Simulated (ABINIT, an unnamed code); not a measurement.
# CdSe (F-43m): changed settings of a GW run in ABINIT

Aim: change inputs of a GW run on CdSe (F-43m) and see what moves.

Calculated with ABINIT 10.8.3; PBE and many-body steps on it, plane waves.

### 1. Set-up

Symmetry: F-43m, No. 216, cubic system. Conventional cell: a = 6.050 Å, b = 6.050 Å, c = 6.050 Å, α = 90.00°, β = 90.00°, γ = 90.00°. Nearest to Cd lie 4 Se at 2.62 Å. Nearest to Se lie 4 Cd at 2.62 Å. Farther neighbours and most contacts between anions are not listed.

 The runs that relaxed it are not among those shown.

### 2. Screening, 4×4×4 mesh, 167 bands, screening to 176.9 eV

This step: ABINIT 10.8.3; RPA screening on PBE, plane waves, norm-conserving pseudopotentials.

The RPA dielectric matrix is built and inverted for each q.

Input file run.abi:

```
acell 3*1.0 Angstrom
rprim 
  0.000000000000 3.025000000000 3.025000000000
  3.025000000000 0.000000000000 3.025000000000
  3.025000000000 3.025000000000 0.000000000000
ntypat 2
znucl 48 34
natom 2
typat 1 2
xred 
  0.000000000000 0.000000000000 0.000000000000
  0.750000000000 0.750000000000 0.750000000000
pp_dirpath "pseudos"
pseudos "Cd.upf, Se.upf"
ecut 48
ngkpt 4 4 4
nshiftk 1
shiftk 0 0 0
kptopt 1
chksymbreak 0
istwfk *1
occopt 1
irdwfk 1
optdriver 3
nband 167
ecuteps 6.5
inclvkb 2
awtr 1
symchi 1
indata_prefix "in"
outdata_prefix "out"
tmpdata_prefix "tmp"
```

Command:

```sh
$ OMP_NUM_THREADS=1 mpirun -n 4 abinit run.abi > log
```

The program printed:

```text
.Version 10.8.3 of ABINIT. v10.8.2 released Aug 2026.

 Symmetries : space group F-4 3 m (#216); Bravais cF (face-center cubic)
[... echo of the input left out ...]
== DATASET  1 ==================================================================
-   mpi_nproc: 4, omp_nthreads: 1 (-1 if OMP is not activated)

--- !DatasetInfo
iteration_state: {dtset: 1, }
dimensions: {natom: 2, nkpt: 8, mband: 167, nsppol: 1, nspinor: 1, nspden: 1, mpw: 5961, }
cutoff_energies: {ecut:  48.0, pawecutdg:  -1.0, }
electrons: {nelect:   4.40000000E+01, charge:   0.00000000E+00, occopt:   1.00000000E+00, tsmear:   1.00000000E-02, }

 SCREENING: Calculation of the susceptibility and dielectric matrices

 Based on a program developped by R.W. Godby, V. Olevano, G. Onida, and L. Reining.
 Incorporated in ABINIT by V. Olevano, G.-M. Rignanese, and M. Torrent.
.Using double precision arithmetic ; gwpc =  8

[... cell and pseudopotentials left out ...]
--------------------------------------------------------------------------------

 ==== K-mesh for the wavefunctions ====
 Number of points in the irreducible wedge :     8
[... list of points left out ...]
 Together with 24 symmetry operations and time-reversal symmetry
 yields    64 points in the full Brillouin Zone.

 ==== Q-mesh for the screening function ====
 Number of points in the irreducible wedge :     8
[... list of points left out ...]
 Together with 24 symmetry operations and time-reversal symmetry
 yields    64 points in the full Brillouin Zone.

 setmesh: FFT mesh size selected  =    36x   36x   36
          total number of points  =        46656

 vcoul_init : cutoff-mode = AUXILIARY_FUNCTION
 q-points for optical limit:   1
     1)      0.000010    0.000020    0.000030

- screening: taking advantage of time-reversal symmetry
- Maximum band index for partially occupied states nbvw = 22
- Remaining bands to be divided among processors   nbcw = 145
- Number of bands treated by each node ~36

 Number of electrons calculated from density =   44.0000; Expected =   44.0000
 average of density, n =  0.117774
 r_s =    1.2656
 omega_plasma =   33.1040 [eV]

 calculating chi0 at frequencies [eV] :
  1    0.000000E+00    0.000000E+00
  2    0.000000E+00    3.310401E+01

--------------------------------------------------------------------------------
  q-point number  1        q = ( 0.000000, 0.000000, 0.000000) [r.l.u.]
--------------------------------------------------------------------------------
[... chi0 elements left out ...]
 For q-point:  0.000010 0.000020 0.000030
  dielectric constant =  36.9347
  dielectric constant without local fields =  38.3291

  Average fulfillment of the sum rule on Im[epsilon] for q-point    1 :     54.36  [%]
[... wings left out ...]
  q-point number  2        q = ( 0.250000, 0.000000, 0.000000) [r.l.u.]
--------------------------------------------------------------------------------
[... chi0 elements left out ...]
  Average fulfillment of the sum rule on Im[epsilon] for q-point    2 :     62.25  [%]

 [... 6 further q-points ...]
```

Run time: 2.4 min. Hardware: 4 MPI ranks of Arm Neoverse V1, shared host; peak memory 1.9 GiB.

This step gave:

```yaml
eps_infinity_with_local_fields_on_this_mesh_along_the_program_s_q_direction: 36.93
the_same_without_local_fields: 38.33
plasma_frequency: 33.10 eV
plane_waves_in_the_screening_matrix: 307
```

Local fields lower ε∞ by 4 %.

### 3. Base

The self-energy is evaluated for the states that the input lists, and the levels follow from it, in one-shot runs by the linearised quasiparticle equation.

This step: G0W0 on PBE, plane waves, norm-conserving pseudopotentials.

Changes to run.abi since step 2:

```diff
@@ -23,8 +23,15 @@
 irdwfk 1
-optdriver 3
+optdriver 4
 nband 167
+gwcalctyp 0
+ecutsigx 48
+symsigma 1
+nkptgw 1
+kptgw 
+  0.0000000000 0.0000000000 0.0000000000
+bdgw 
+  20 26
 ecuteps 6.5
-inclvkb 2
-awtr 1
-symchi 1
+irdscr 1
+ppmodel 1
 indata_prefix "in"
```

The program printed:

```text
.Version 10.8.3 of ABINIT. v10.8.2 released Aug 2026.

 Symmetries : space group F-4 3 m (#216); Bravais cF (face-center cubic)
[... echo of the input left out ...]
== DATASET  1 ==================================================================
-   mpi_nproc: 4, omp_nthreads: 1 (-1 if OMP is not activated)

--- !DatasetInfo
iteration_state: {dtset: 1, }
dimensions: {natom: 2, nkpt: 8, mband: 167, nsppol: 1, nspinor: 1, nspden: 1, mpw: 5961, }
cutoff_energies: {ecut:  48.0, pawecutdg:  -1.0, }
electrons: {nelect:   4.40000000E+01, charge:   0.00000000E+00, occopt:   1.00000000E+00, tsmear:   1.00000000E-02, }

 SIGMA: Calculation of the GW corrections

 Based on a program developped by R.W. Godby, V. Olevano, G. Onida, and L. Reining.
 Incorporated in ABINIT by V. Olevano, G.-M. Rignanese, and M. Torrent.
.Using double precision arithmetic ; gwpc =  8

[... cell and pseudopotentials left out ...]
--------------------------------------------------------------------------------

 ==== K-mesh for the wavefunctions ====
 Number of points in the irreducible wedge :     8
[... list of points left out ...]
 Together with 24 symmetry operations and time-reversal symmetry
 yields    64 points in the full Brillouin Zone.

 ==== Q-mesh for screening function ====
 Number of points in the irreducible wedge :     8
[... list of points left out ...]
 Together with 24 symmetry operations and time-reversal symmetry
 yields    64 points in the full Brillouin Zone.

 vcoul_init : cutoff-mode = AUXILIARY_FUNCTION
 q-points for optical limit:   1
     1)      0.000010    0.000020    0.000030
 setmesh: FFT mesh size selected  =    54x   54x   54
          total number of points  =       157464

 Number of electrons calculated from density =   44.0000; Expected =   44.0000
 average of density, n =  0.117774
 r_s =    1.2656
 omega_plasma =   33.1040 [eV]

 === KS Band Gaps ===
  >>>> For spin  1
   Minimum direct gap =   0.6395 [eV], located at k-point      :   0.0000  0.0000  0.0000
   Fundamental gap    =   0.6395 [eV], Top of valence bands at :   0.0000  0.0000  0.0000
                                       Bottom of conduction at :   0.0000  0.0000  0.0000
 SIGMA fundamental parameters:
 PLASMON POLE MODEL  1
 number of plane-waves for SigmaX                 5961
 number of plane-waves for SigmaC and W            307
 number of plane-waves for wavefunctions          5961
 number of bands                                   167
 number of independent spin polarizations            1
 number of spinorial components                      1
 number of k-points in IBZ                           8
 number of q-points in IBZ                           8
 number of symmetry operations                      24
 number of k-points in BZ                           64
 number of q-points in BZ                           64
 number of frequencies for dSigma/dE                 9
 frequency step for dSigma/dE [eV]                0.25
 number of omega for Sigma on real axis              0
 max omega for Sigma on real axis  [eV]           0.00
 zcut for avoiding poles [eV]                     0.10

 EPSILON^-1 parameters (SCR file):
 dimension of the eps^-1 matrix on file            307
 dimension of the eps^-1 matrix used               307
 number of plane-waves for wavefunctions          5961
 number of bands                                   167
 number of q-points in IBZ                           8
 number of frequencies                               2
 number of real frequencies                          1
 number of imag frequencies                          1

 matrix elements of self-energy operator (all in [eV])

 Perturbative Calculation

--- !SelfEnergy_ee
iteration_state: {dtset: 1, }
kpoint     : [   0.000,    0.000,    0.000, ]
spin       : 1
KS_gap     :    0.639
QP_gap     :    1.270
Delta_QP_KS:    0.630
data: !SigmaeeData |
     Band     E0 <VxcDFT>   SigX SigC(E0)      Z dSigC/dE  Sig(E)    E-E0       E
       20   5.059 -16.086 -18.642   1.809   0.796  -0.256 -16.680  -0.594   4.465
       21   5.059 -16.086 -18.642   1.809   0.796  -0.256 -16.680  -0.594   4.465
       22   5.059 -16.086 -18.642   1.809   0.796  -0.256 -16.680  -0.594   4.465
       23   5.698 -11.738  -8.049  -3.645   0.817  -0.224 -11.702   0.036   5.734
       24  11.007 -10.496  -5.875  -4.374   0.813  -0.230 -10.296   0.200  11.207
       25  11.007 -10.496  -5.875  -4.374   0.813  -0.230 -10.296   0.200  11.207
       26  11.007 -10.496  -5.875  -4.374   0.813  -0.230 -10.296   0.200  11.207

== END DATASET(S) ==============================================================
================================================================================

 -outvars: echo values of variables after computation  --------
           etotal      0.0000000000E+00
            nband         167
             nkpt           8
          spgroup         216
 [... the other variables as echoed above ...]

 Calculation completed.
```

Run time: 15 s. Hardware: 4 MPI ranks; peak memory 1.7 GiB.

This step gave:

| Property | Result |
| --- | --- |
| G0W0 gap on the points computed | 1.269 eV |
| starting gap on the mesh | 0.6395 eV |
| k of the valence top | 0, 0, 0 |
| k of the conduction bottom | 0, 0, 0 |
| Z at the valence top | 0.796 |
| Z at the conduction bottom | 0.817 |
| least direct G0W0 gap on the computed points | 1.269 eV |

The gap on the mesh goes from 0.64 eV to 1.27 eV, a correction of +0.63 eV.

### 4. Broadening of the poles

Changes to run.abi since step 3:

```diff
@@ -36,2 +36,3 @@
 ppmodel 1
+zcut 0.5 eV
 indata_prefix "in"
```

The program printed:

```text
.Version 10.8.3 of ABINIT. v10.8.2 released Aug 2026.

 Symmetries : space group F-4 3 m (#216); Bravais cF (face-center cubic)
[... echo of the input left out ...]
== DATASET  1 ==================================================================
-   mpi_nproc: 4, omp_nthreads: 1 (-1 if OMP is not activated)

--- !DatasetInfo
iteration_state: {dtset: 1, }
dimensions: {natom: 2, nkpt: 8, mband: 167, nsppol: 1, nspinor: 1, nspden: 1, mpw: 5961, }
cutoff_energies: {ecut:  48.0, pawecutdg:  -1.0, }
electrons: {nelect:   4.40000000E+01, charge:   0.00000000E+00, occopt:   1.00000000E+00, tsmear:   1.00000000E-02, }

 SIGMA: Calculation of the GW corrections

 Based on a program developped by R.W. Godby, V. Olevano, G. Onida, and L. Reining.
 Incorporated in ABINIT by V. Olevano, G.-M. Rignanese, and M. Torrent.
.Using double precision arithmetic ; gwpc =  8

[... cell and pseudopotentials left out ...]
--------------------------------------------------------------------------------

 ==== K-mesh for the wavefunctions ====
 Number of points in the irreducible wedge :     8
[... list of points left out ...]
 Together with 24 symmetry operations and time-reversal symmetry
 yields    64 points in the full Brillouin Zone.

 ==== Q-mesh for screening function ====
 Number of points in the irreducible wedge :     8
[... list of points left out ...]
 Together with 24 symmetry operations and time-reversal symmetry
 yields    64 points in the full Brillouin Zone.

 vcoul_init : cutoff-mode = AUXILIARY_FUNCTION
 q-points for optical limit:   1
     1)      0.000010    0.000020    0.000030
 setmesh: FFT mesh size selected  =    54x   54x   54
          total number of points  =       157464

 Number of electrons calculated from density =   44.0000; Expected =   44.0000
[...]
number of q-points in BZ                           64
 number of frequencies for dSigma/dE                 9
 frequency step for dSigma/dE [eV]                0.25
 number of omega for Sigma on real axis              0
 max omega for Sigma on real axis  [eV]           0.00
 zcut for avoiding poles [eV]                     0.50

 EPSILON^-1 parameters (SCR file):
 dimension of the eps^-1 matrix on file            307
 dimension of the eps^-1 matrix used               307
 number of plane-waves for wavefunctions          5961
 number of bands                                   167
 number of q-points in IBZ                           8
 number of frequencies                               2
 number of real frequencies                          1
 number of imag frequencies                          1

 matrix elements of self-energy operator (all in [eV])

 Perturbative Calculation

--- !SelfEnergy_ee
iteration_state: {dtset: 1, }
kpoint     : [   0.000,    0.000,    0.000, ]
spin       : 1
KS_gap     :    0.639
QP_gap     :    1.270
Delta_QP_KS:    0.630
data: !SigmaeeData |
     Band     E0 <VxcDFT>   SigX SigC(E0)      Z dSigC/dE  Sig(E)    E-E0       E
       20   5.059 -16.086 -18.642   1.809   0.796  -0.256 -16.680  -0.594   4.465
       21   5.059 -16.086 -18.642   1.809   0.796  -0.256 -16.680  -0.594   4.465
       22   5.059 -16.086 -18.642   1.809   0.796  -0.256 -16.680  -0.594   4.465
       23   5.698 -11.738  -8.049  -3.645   0.817  -0.224 -11.702   0.036   5.734
       24  11.007 -10.496  -5.875  -4.374   0.813  -0.230 -10.295   0.200  11.207
       25  11.007 -10.496  -5.875  -4.374   0.813  -0.230 -10.295   0.200  11.207
       26  11.007 -10.496  -5.875  -4.374   0.813  -0.230 -10.295   0.200  11.207

== END DATASET(S) ==============================================================
================================================================================

 -outvars: echo values of variables after computation  --------
           etotal      0.0000000000E+00
            nband         167
             nkpt           8
          spgroup         216
 [... the other variables as echoed above ...]

 Calculation completed.
```

The job ended after 16 s (4 MPI ranks; peak memory 1.6 GiB; 62 s of CPU time).

This step gave:

```yaml
g0w0_gap_on_the_points_computed: 1.269 eV
starting_gap_on_the_mesh: 0.6395 eV
k_of_the_valence_top: 0, 0, 0
k_of_the_conduction_bottom: 0, 0, 0
z_at_the_valence_top: 0.796
z_at_the_conduction_bottom: 0.817
least_direct_g0w0_gap_on_the_computed_points: 1.269 eV
```

Against G0W0 in ABINIT (4×4×4 mesh, 167 bands, screening to 176.9 eV, Godby-Needs plasmon pole), the gap moves by +0.000 eV.

### 5. Exchange cutoff of one hartree

Changes to run.abi since step 4:

```diff
@@ -26,3 +26,3 @@
 gwcalctyp 0
-ecutsigx 48
+ecutsigx 1
 symsigma 1
@@ -36,3 +36,2 @@
 ppmodel 1
-zcut 0.5 eV
 indata_prefix "in"
```

The program printed:

```text
.Version 10.8.3 of ABINIT. v10.8.2 released Aug 2026.

 Symmetries : space group F-4 3 m (#216); Bravais cF (face-center cubic)
[... echo of the input left out ...]
== DATASET  1 ==================================================================
-   mpi_nproc: 4, omp_nthreads: 1 (-1 if OMP is not activated)

--- !DatasetInfo
iteration_state: {dtset: 1, }
dimensions: {natom: 2, nkpt: 8, mband: 167, nsppol: 1, nspinor: 1, nspden: 1, mpw: 5961, }
cutoff_energies: {ecut:  48.0, pawecutdg:  -1.0, }
electrons: {nelect:   4.40000000E+01, charge:   0.00000000E+00, occopt:   1.00000000E+00, tsmear:   1.00000000E-02, }

 SIGMA: Calculation of the GW corrections

 Based on a program developped by R.W. Godby, V. Olevano, G. Onida, and L. Reining.
 Incorporated in ABINIT by V. Olevano, G.-M. Rignanese, and M. Torrent.
.Using double precision arithmetic ; gwpc =  8

[... cell and pseudopotentials left out ...]
--------------------------------------------------------------------------------

 ==== K-mesh for the wavefunctions ====
 Number of points in the irreducible wedge :     8
[... list of points left out ...]
 Together with 24 symmetry operations and time-reversal symmetry
 yields    64 points in the full Brillouin Zone.

 ==== Q-mesh for screening function ====
 Number of points in the irreducible wedge :     8
[... list of points left out ...]
 Together with 24 symmetry operations and time-reversal symmetry
 yields    64 points in the full Brillouin Zone.

 vcoul_init : cutoff-mode = AUXILIARY_FUNCTION
 q-points for optical limit:   1
     1)      0.000010    0.000020    0.000030
 setmesh: FFT mesh size selected  =    27x   27x   27
          total number of points  =        19683

 Number of electrons calculated from density =   44.0000; Expected =   44.0000
[...]
number of q-points in BZ                           64
 number of frequencies for dSigma/dE                 9
 frequency step for dSigma/dE [eV]                0.25
 number of omega for Sigma on real axis              0
 max omega for Sigma on real axis  [eV]           0.00
 zcut for avoiding poles [eV]                     0.10

 EPSILON^-1 parameters (SCR file):
 dimension of the eps^-1 matrix on file            307
 dimension of the eps^-1 matrix used                15
 number of plane-waves for wavefunctions          5961
 number of bands                                   167
 number of q-points in IBZ                           8
 number of frequencies                               2
 number of real frequencies                          1
 number of imag frequencies                          1

 matrix elements of self-energy operator (all in [eV])

 Perturbative Calculation

--- !SelfEnergy_ee
iteration_state: {dtset: 1, }
kpoint     : [   0.000,    0.000,    0.000, ]
spin       : 1
KS_gap     :    0.639
QP_gap     :   -0.586
Delta_QP_KS:   -1.225
data: !SigmaeeData |
     Band     E0 <VxcDFT>   SigX SigC(E0)      Z dSigC/dE  Sig(E)    E-E0       E
       20   5.059 -16.086 -12.644   2.385   0.818  -0.223 -11.322   4.764   9.823
       21   5.059 -16.086 -12.644   2.385   0.818  -0.223 -11.322   4.764   9.823
       22   5.059 -16.086 -12.644   2.385   0.818  -0.223 -11.322   4.764   9.823
       23   5.698 -11.738  -4.192  -3.279   0.829  -0.206  -8.199   3.539   9.238
       24  11.007 -10.496  -3.536  -3.866   0.824  -0.214  -7.947   2.549  13.556
       25  11.007 -10.496  -3.536  -3.866   0.824  -0.214  -7.947   2.549  13.556
       26  11.007 -10.496  -3.536  -3.866   0.824  -0.214  -7.947   2.549  13.556

== END DATASET(S) ==============================================================
================================================================================

 -outvars: echo values of variables after computation  --------
           etotal      0.0000000000E+00
            nband         167
             nkpt           8
          spgroup         216
 [... the other variables as echoed above ...]

 Calculation completed.
```

Run time: 3.8 s. Hardware: 4 MPI ranks; peak memory 0.95 GiB; 15 s of CPU time.

The run ended normally, though the input holds a fault or crude settings.

The fault put into this input: exchange cutoff of one hartree. It printed a gap of -0.59 eV, an artefact of the input.

### 6. The runs together

Times are wall times on 4 MPI ranks of Arm Neoverse V1, shared host, good to a factor of about two. A run's time includes the screening step that it read.

| run | mesh | bands | screening cutoff (eV) | DFT gap (eV) | gap on the mesh (eV) | direct (eV) | ε∞ used | time |
| --- | --- | --- | --- | --- | --- | --- | --- | --- |
| base | 4×4×4 | 167 | 176.9 | 0.639 | 1.269 | 1.269 | 36.93 | 2.6 min |
| broadening of the poles | 4×4×4 | 167 | 176.9 | 0.639 | 1.269 | 1.269 | 36.93 | 2.6 min |

### 7. Results

* base: 1.269 eV
* broadening of the poles: 1.269 eV
* known limits: not at the basis limit; mesh may overstate the screening; no spin-orbit coupling; coarse k mesh

What this shows: Broadening of the poles: no change against base (keys changed: zcut). Bands and cutoff are finite, so the gap is not at the basis limit. The miss can reach some tenths of an eV and take either sign; the mesh is an error of its own. In the G0W0 runs levels were corrected at 1 k point alone, so a gap called «on the mesh» is the least over those, and an edge elsewhere would be missed. The 4×4×4 mesh is coarse for this cell, which bears on the long-range parts of exchange and screening. The RPA ε∞ on this mesh reaches over 25; with a narrow direct gap a coarse mesh can overstate it, and the correction is then too small. The many-body steps are scalar-relativistic: spin-orbit coupling is not in them.

[Paths, hosts, dates, memory and timing lines, banners, echoed tables and standing remarks are left out of the program output.]

[Logs are printed without paths, hosts, clocks, repeated set-up lines and the standing remarks that a program may print on its own settings, such as how far it seeks lower states.]

[Runs of the session that timed out or met a known fault of the program may be left out.]

[Hosts, paths, dates, database ids (printed as entryN), source tags and the programs' standing remarks are cut or masked in the printed files.]

[G0W0 gaps are taken among the corrected bands and points alone; a level outside them can change the order at an edge.]

[Where the unnamed code stands beside ABINIT at settings called matched, ABINIT's density can come from a denser mesh and the files from another edition; pairs whose starting gaps differed by over 0.03 eV were left out, so agreement reads better than it is.]
